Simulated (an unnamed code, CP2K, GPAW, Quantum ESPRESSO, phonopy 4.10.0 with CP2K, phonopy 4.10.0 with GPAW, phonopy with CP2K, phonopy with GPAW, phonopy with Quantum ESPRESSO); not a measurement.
# Osmium (P6_3/mmc): frozen phonons in the unit cell, part 2 of 2

Aim: the zone-centre modes of Osmium (P6_3/mmc) from the forces on displaced atoms, in more than one program.

Quantum ESPRESSO 7.5; DFT LDA, scalar-relativistic, plane waves, JTH PAW pseudopotentials (first level; the others are named where they enter).

So far, highest optical zone-centre mode (no LO-TO term) (cm⁻¹): step 5 (force constants by phonopy, Quantum ESPRESSO LDA (own cell)) 227.

## (8) From forces to phonons, GPAW LDA (own cell)

Level of this step: DFT LDA, scalar-relativistic, plane waves, GPAW PAW setups (phonopy 4.10.0 with GPAW).

phonons.py

```python
import numpy as np
import phonopy

ph = phonopy.load('phonopy_disp.yaml', produce_fc=False, is_nac=False)
f = np.load('forces.npy')
ph.forces = f - f.mean(axis=1, keepdims=True)
ph.produce_force_constants()
ph.symmetrize_force_constants()
ph.run_qpoints([[0, 0, 0]])
print('THz', np.round(ph.qpoints.frequencies[0], 3))
ph.set_irreps([0, 0, 0], degeneracy_tolerance=0.05)
ph.show_irreps()
```

Launch:

```console
python phonons.py
```

Log:

```text
THz [0.    0.    0.    5.151 5.151 6.747]

-------------------------------
  Irreducible representations
-------------------------------
q-point: [0. 0. 0.]
Point group: 6/mmm
Point group at q-point: 6/mmm

Original rotation matrices:

     1         2         3         4         5         6
 --------  --------  --------  --------  --------  --------
  1  0  0  -1  0  0   1 -1  0  -1  1  0   0 -1  0   0  1  0
  0  1  0   0 -1  0   1  0  0  -1  0  0   1 -1  0  -1  1  0
  0  0  1   0  0 -1   0  0  1   0  0 -1   0  0  1   0  0 -1

     7         8         9        10        11        12
 --------  --------  --------  --------  --------  --------
 -1  0  0   1  0  0  -1  1  0   1 -1  0   0  1  0   0 -1  0
  0 -1  0   0  1  0  -1  0  0   1  0  0  -1  1  0   1 -1  0
  0  0  1   0  0 -1   0  0  1   0  0 -1   0  0  1   0  0 -1

    13        14        15        16        17        18
 --------  --------  --------  --------  --------  --------
  0 -1  0   0  1  0  -1  0  0   1  0  0  -1  1  0   1 -1  0
 -1  0  0   1  0  0  -1  1  0   1 -1  0   0  1  0   0 -1  0
  0  0 -1   0  0  1   0  0 -1   0  0  1   0  0 -1   0  0  1

    19        20        21        22        23        24
 --------  --------  --------  --------  --------  --------
  0  1  0   0 -1  0   1  0  0  -1  0  0   1 -1  0  -1  1  0
  1  0  0  -1  0  0   1 -1  0  -1  1  0   0 -1  0   0  1  0
  0  0 -1   0  0  1   0  0 -1   0  0  1   0  0 -1   0  0  1

Transformation matrix:

 1.000  0.000  0.000
 0.000  1.000  0.000
 0.000  0.000  1.000

Rotation matrices after transformation matrix:

     E         i        C6        S3        C3        S6
 --------  --------  --------  --------  --------  --------
  1  0  0  -1  0  0   1 -1  0  -1  1  0   0 -1  0   0  1  0
  0  1  0   0 -1  0   1  0  0  -1  0  0   1 -1  0  -1  1  0
  0  0  1   0  0 -1   0  0  1   0  0 -1   0  0  1   0  0 -1

    C2        sgh       C3        S6        C6        S3
 --------  --------  --------  --------  --------  --------
 -1  0  0   1  0  0  -1  1  0   1 -1  0   0  1  0   0 -1  0
  0 -1  0   0  1  0  -1  0  0   1  0  0  -1  1  0   1 -1  0
  0  0  1   0  0 -1   0  0  1   0  0 -1   0  0  1   0  0 -1

   C2''       sgv       C2'       sgd      C2''       sgv
 --------  --------  --------  --------  --------  --------
  0 -1  0   0  1  0  -1  0  0   1  0  0  -1  1  0   1 -1  0
 -1  0  0   1  0  0  -1  1  0   1 -1  0   0  1  0   0 -1  0
  0  0 -1   0  0  1   0  0 -1   0  0  1   0  0 -1   0  0  1

    C2'       sgd      C2''       sgv       C2'       sgd
 --------  --------  --------  --------  --------  --------
  0  1  0   0 -1  0   1  0  0  -1  0  0   1 -1  0  -1  1  0
  1  0  0  -1  0  0   1 -1  0  -1  1  0   0 -1  0   0  1  0
  0  0 -1   0  0  1   0  0 -1   0  0  1   0  0 -1   0  0  1

Character table:

  1 (   0.000): Not found. Try adjusting tolerance value in IRREPS.
    ( 3,   0.0) ( 3, 180.0) ( 2,   0.0) ( 2, 180.0) ( 0,   0.0) ( 0,   0.0)
    ( 1, 180.0) ( 1,   0.0) ( 0,   0.0) ( 0,   0.0) ( 2,   0.0) ( 2, 180.0)
    ( 1, 180.0) ( 1,   0.0) ( 1, 180.0) ( 1,   0.0) ( 1, 180.0) ( 1,   0.0)
    ( 1, 180.0) ( 1,   0.0) ( 1, 180.0) ( 1,   0.0) ( 1, 180.0) ( 1,   0.0)

  4 (   5.151): E2g
    ( 2,   0.0) ( 2,   0.0) ( 1, 180.0) ( 1, 180.0) ( 1, 180.0) ( 1, 180.0)
    ( 2,   0.0) ( 2,   0.0) ( 1, 180.0) ( 1, 180.0) ( 1, 180.0) ( 1, 180.0)
    ( 0,   0.0) ( 0,   0.0) ( 0,   0.0) ( 0,   0.0) ( 0,   0.0) ( 0,   0.0)
    ( 0,   0.0) ( 0,   0.0) ( 0,   0.0) ( 0,   0.0) ( 0,   0.0) ( 0,   0.0)

  6 (   6.747): B1g
    ( 1,   0.0) ( 1,   0.0) ( 1, 180.0) ( 1, 180.0) ( 1,   0.0) ( 1,   0.0)
    ( 1, 180.0) ( 1, 180.0) ( 1,   0.0) ( 1,   0.0) ( 1, 180.0) ( 1, 180.0)
    ( 1, 180.0) ( 1, 180.0) ( 1,   0.0) ( 1,   0.0) ( 1, 180.0) ( 1, 180.0)
    ( 1,   0.0) ( 1,   0.0) ( 1, 180.0) ( 1, 180.0) ( 1,   0.0) ( 1,   0.0)
```

Numbers from this step:

* highest optical zone-centre mode (no LO-TO term): 225.1 cm⁻¹
* lowest optical zone-centre mode: 171.8 cm⁻¹

No LO-TO term; unit eigenvectors of the mass-weighted matrix. Modes at Γ:

| mode | frequency (cm⁻¹) |
| --- | --- |
| 1 | 0.0 |
| 2 | 0.0 |
| 3 | 0.0 |
| 4 | 171.8 |
| 5 | 171.8 |
| 6 | 225.1 |

The highest optical mode goes from 227.4 cm⁻¹ in the first level to 225.1 cm⁻¹, in a cell 1.0 % smaller.

## (9) Side by side: Quantum ESPRESSO LDA JTH PAW 40 (own cell) and GPAW LDA 600 (own cell)

Modes are matched by rank at each shared wavevector, so modes of unlike symmetry can be paired where their order differs.

Numbers from this step:

```yaml
root_mean_square_difference: 1.56 cm⁻¹
largest_difference: 2.33 cm⁻¹
```

Mode numbers are those of the first run; the acoustic modes at Γ are left out. Frequencies side by side, by row:

| q (reciprocal lattice) | mode | Quantum ESPRESSO LDA JTH PAW 40 (own cell) (cm⁻¹) | GPAW LDA 600 (own cell) (cm⁻¹) |
| --- | --- | --- | --- |
| 0 0 0 | 4 | 170.8 | 171.8 |
| 0 0 0 | 5 | 170.8 | 171.8 |
| 0 0 0 | 6 | 227.4 | 225.1 |

The largest difference on the solved modes is 2.3 cm⁻¹, 1.0 % of the first level's highest frequency.

## (10) Displaced cells, CP2K LDA DZVP-MOLOPT-SR-GTH

Gaussian orbitals (DZVP-MOLOPT-SR-GTH) carry the states and a plane-wave grid the density; both limit the forces.

This step: DFT LDA, Gaussian and plane waves, DZVP-MOLOPT-SR-GTH basis, GTH pseudopotentials (CP2K 2026.2).

forces.py

```python
import os
import numpy as np
from ase.io import read, write
from ase.units import Rydberg
from ase.calculators.cp2k import CP2K
from glob import glob

INP = '''&FORCE_EVAL
 &DFT
  &XC
   &XC_FUNCTIONAL PADE
   &END
  &END
  &MGRID
   REL_CUTOFF 60
  &END
  &QS
   EPS_DEFAULT 1E-12
  &END
  &KPOINTS
   SCHEME MONKHORST-PACK 18 18 10
   GAMMA_CENTERED T
  &END
  &SCF
   EPS_SCF 2E-8
   SCF_GUESS ATOMIC
   ADDED_MOS 8
   &DIAGONALIZATION
   &END
   &MIXING
    METHOD BROYDEN_MIXING
    ALPHA 0.2
    NBUFFER 10
   &END
   &SMEAR
    METHOD FERMI_DIRAC
    ELECTRONIC_TEMPERATURE 1160
   &END
  &END
 &END
&END'''

def calculator(label):
    return CP2K(command='mpirun -n 4 cp2k.psmp -s', label=label, xc=None, basis_set='DZVP-MOLOPT-SR-GTH', basis_set_file='BASIS_MOLOPT',
                potential_file='GTH_POTENTIALS', pseudo_potential='GTH-PADE', cutoff=800 * Rydberg, max_scf=200,
                stress_tensor=False, print_level='MEDIUM', inp=INP)

forces = []
for name in sorted(glob('POSCAR-*')):
    atoms = read(name, format='vasp')
    atoms.calc = calculator(name.replace('POSCAR', 'disp'))
    forces.append(atoms.get_forces())
    print(name, 'energy', round(atoms.get_potential_energy(), 6), 'eV  largest force', round(float(abs(forces[-1]).max()), 5), 'eV/A', flush=True)
    atoms.calc.close()
np.save('forces.npy', np.array(forces))
```

POSCAR

```
Os
 1.0000000000000000
     2.7162518720113584    0.0000000000000000    0.0000000000000000
    -1.3581259110056794    2.3523431386726310    0.0000000000000000
     0.0000000000000000    0.0000000000000000    4.2917506000000003
 Os 
   2
Direct
  0.3333333333333333  0.6666666666666666  0.2500000000000000
  0.6666666666666666  0.3333333333333333  0.7500000000000000
```

displace.py

```python
import phonopy
from phonopy.interface.calculator import read_crystal_structure, write_supercells_with_displacements

cell, info = read_crystal_structure('POSCAR', interface_mode='vasp')
ph = phonopy.Phonopy(cell, supercell_matrix=[1, 1, 1], primitive_matrix='P')
ph.generate_displacements(distance=0.03)
write_supercells_with_displacements('vasp', ph.supercell, ph.supercells_with_displacements)
ph.save('phonopy_disp.yaml')
print(len(ph.supercells_with_displacements), 'displaced supercells of', len(ph.supercell), 'atoms')
```

Launch:

```console
python displace.py
python forces.py
```

Log:

```text
POSCAR-001 energy -4998.023252 eV  largest force 0.48234 eV/A
```

Hardware: 4 MPI ranks of Intel Xeon Platinum 8259CL at 2.50GHz (Skylake/Cascade Lake), shared host.

The largest force component is 0.48 eV/Å.

## (11) Force constants by phonopy, CP2K LDA DZVP-MOLOPT-SR-GTH

phonons.py is that of step 8.

Launch:

```console
python phonons.py
```

Log:

```text
THz [-0.     0.     0.     5.216  5.216  6.992]

-------------------------------
  Irreducible representations
-------------------------------
q-point: [0. 0. 0.]
Point group: 6/mmm
Point group at q-point: 6/mmm

Original rotation matrices:

     1         2         3         4         5         6
 --------  --------  --------  --------  --------  --------
  1  0  0  -1  0  0   1 -1  0  -1  1  0   0 -1  0   0  1  0
  0  1  0   0 -1  0   1  0  0  -1  0  0   1 -1  0  -1  1  0
  0  0  1   0  0 -1   0  0  1   0  0 -1   0  0  1   0  0 -1

     7         8         9        10        11        12
 --------  --------  --------  --------  --------  --------
[...]
13        14        15        16        17        18
 --------  --------  --------  --------  --------  --------
[...]
19        20        21        22        23        24
[...]
Transformation matrix:

 1.000  0.000  0.000
 0.000  1.000  0.000
 0.000  0.000  1.000

Rotation matrices after transformation matrix:

     E         i        C6        S3        C3        S6
[...]
C2        sgh       C3        S6        C6        S3
[...]
C2''       sgv       C2'       sgd      C2''       sgv
 --------  --------  --------  --------  --------  --------
[...]
C2'       sgd      C2''       sgv       C2'       sgd
 --------  --------  --------  --------  --------  --------
[...]
1  0  0  -1  0  0   1 -1  0  -1  1  0   0 -1  0   0  1  0
  0  0 -1   0  0  1   0  0 -1   0  0  1   0  0 -1   0  0  1

Character table:

  1 (  -0.000): Not found. Try adjusting tolerance value in IRREPS.
    ( 3,   0.0) ( 3, 180.0) ( 2,   0.0) ( 2, 180.0) ( 0,   0.0) ( 0,   0.0)
    ( 1, 180.0) ( 1,   0.0) ( 0,   0.0) ( 0,   0.0) ( 2,   0.0) ( 2, 180.0)
    ( 1, 180.0) ( 1,   0.0) ( 1, 180.0) ( 1,   0.0) ( 1, 180.0) ( 1,   0.0)
[...]
4 (   5.216): E2g
[...]
6 (   6.992): B1g
[...]
( 1, 180.0) ( 1, 180.0) ( 1,   0.0) ( 1,   0.0) ( 1, 180.0) ( 1, 180.0)
    ( 1,   0.0) ( 1,   0.0) ( 1, 180.0) ( 1, 180.0) ( 1,   0.0) ( 1,   0.0)
```

Numbers from this step:

```
highest optical zone-centre mode (no LO-TO term) : 233.2 cm⁻¹
lowest optical zone-centre mode                  : 174 cm⁻¹
```

No LO-TO term; unit eigenvectors of the mass-weighted matrix. Modes at Γ:

| mode | frequency (cm⁻¹) |
| --- | --- |
| 1 | 0.0 |
| 2 | 0.0 |
| 3 | 0.0 |
| 4 | 174.0 |
| 5 | 174.0 |
| 6 | 233.2 |

Displacements in mode 5 (174.0 cm⁻¹), the largest set to 1:
```
Os1  0.00  1.00  0.00
Os2  0.00 -1.00  0.00
```

Displacements in mode 6 (233.2 cm⁻¹), the largest set to 1:
```
Os1  0.00  0.00  1.00
Os2  0.00  0.00 -1.00
```

The highest optical mode goes from 227 cm⁻¹ in the first level to 233 cm⁻¹ in the same cell.

## (12) The two compared: Quantum ESPRESSO LDA JTH PAW 40 (own cell) and CP2K LDA DZVP-MOLOPT-SR-GTH 800

Modes are paired by rank here, not by symmetry.

Numbers from this step:

| Property | Result |
| --- | --- |
| root-mean-square difference | 4.24 cm⁻¹ |
| largest difference | 5.84 cm⁻¹ |

Mode numbers are those of the first run; the acoustic modes at Γ are left out. Frequencies side by side, by row:

```
q (reciprocal lattice)  mode  Quantum ESPRESSO LDA JTH PAW 40 (own cell) (cm⁻¹)  CP2K LDA DZVP-MOLOPT-SR-GTH 800 (cm⁻¹)
                 0 0 0     4                                              170.8                                     174
                 0 0 0     5                                              170.8                                     174
                 0 0 0     6                                              227.4                                   233.2
```

The largest difference on the solved modes is 5.8 cm⁻¹, 2.6 % of the first level's highest frequency, between 227 and 233 cm⁻¹ as paired by rank.

## (13) All levels side by side

Results are set side by side.

Optical modes at the zone centre, no LO-TO term. Levels:

| level | volume (Å³/atom) | highest (cm⁻¹) | median (cm⁻¹) | lowest optical (cm⁻¹) | imaginary modes |
| --- | --- | --- | --- | --- | --- |
| Quantum ESPRESSO LDA JTH PAW 40 (own cell) | 13.71 | 227.4 | 170.8 | 170.8 | 0 |
| GPAW LDA 600 (own cell) | 13.57 | 225.1 | 171.8 | 171.8 | 0 |
| CP2K LDA DZVP-MOLOPT-SR-GTH 800 | 13.71 | 233.2 | 174 | 174 | 0 |

The highest mode spans 225.1 to 233.2 cm⁻¹ over the rows.

## (14) Summary of results

```
space group after relaxation                                                : P6_3/mmc
highest and lowest optical mode, Quantum ESPRESSO LDA JTH PAW 40 (own cell) : 227 and 171 cm⁻¹
highest and lowest optical mode, GPAW LDA 600 (own cell)                    : 225 and 172 cm⁻¹
highest and lowest optical mode, CP2K LDA DZVP-MOLOPT-SR-GTH 800            : 233 and 174 cm⁻¹
highest optical zone-centre mode (no LO-TO term) (first level)              : 227.4 cm⁻¹
```

In words: With Quantum ESPRESSO LDA the optical modes of Osmium at the zone centre run from 171 to 227 cm⁻¹, so it is stable at Γ. In the first level's cell, CP2K LDA DZVP-MOLOPT-SR-GTH 800 misses Quantum ESPRESSO LDA JTH PAW 40 by 1.9 % of its highest frequency (root mean square). Each in its own relaxed cell, GPAW LDA 600 misses Quantum ESPRESSO LDA JTH PAW 40 by 0.69 % of its highest frequency (root mean square). GPAW LDA 600 (own cell) and CP2K LDA DZVP-MOLOPT-SR-GTH 800 stand 2.2 % apart by the same measure. Where modes are paired by rank, a crossing of modes can hide larger changes than these shares show. No row of the table has an imaginary mode at the zone centre; other wavevectors were not solved. These are harmonic frequencies at zero temperature: anharmonic shifts and linewidths and thermal expansion are left out. Spin-orbit coupling is left out, which can matter for the heavy elements here. In a metal the frequencies hang on the k mesh and the smearing, most of all near Kohn anomalies. The electrons are smeared by 0.0999611 and 0.1 eV in the forces, which acts like an electron temperature; in a metal or semimetal, modes can move by several per cent with it and with the k mesh.

[Host names and launcher messages were left out of these logs when they were recorded.]

[Logs are printed without paths, hosts, clocks, repeated set-up lines and the standing remarks that a program may print on its own settings, such as how far it seeks lower states.]

[Hosts, paths, dates, database ids (printed as entryN), source tags and the programs' standing remarks are cut or masked in the printed files.]
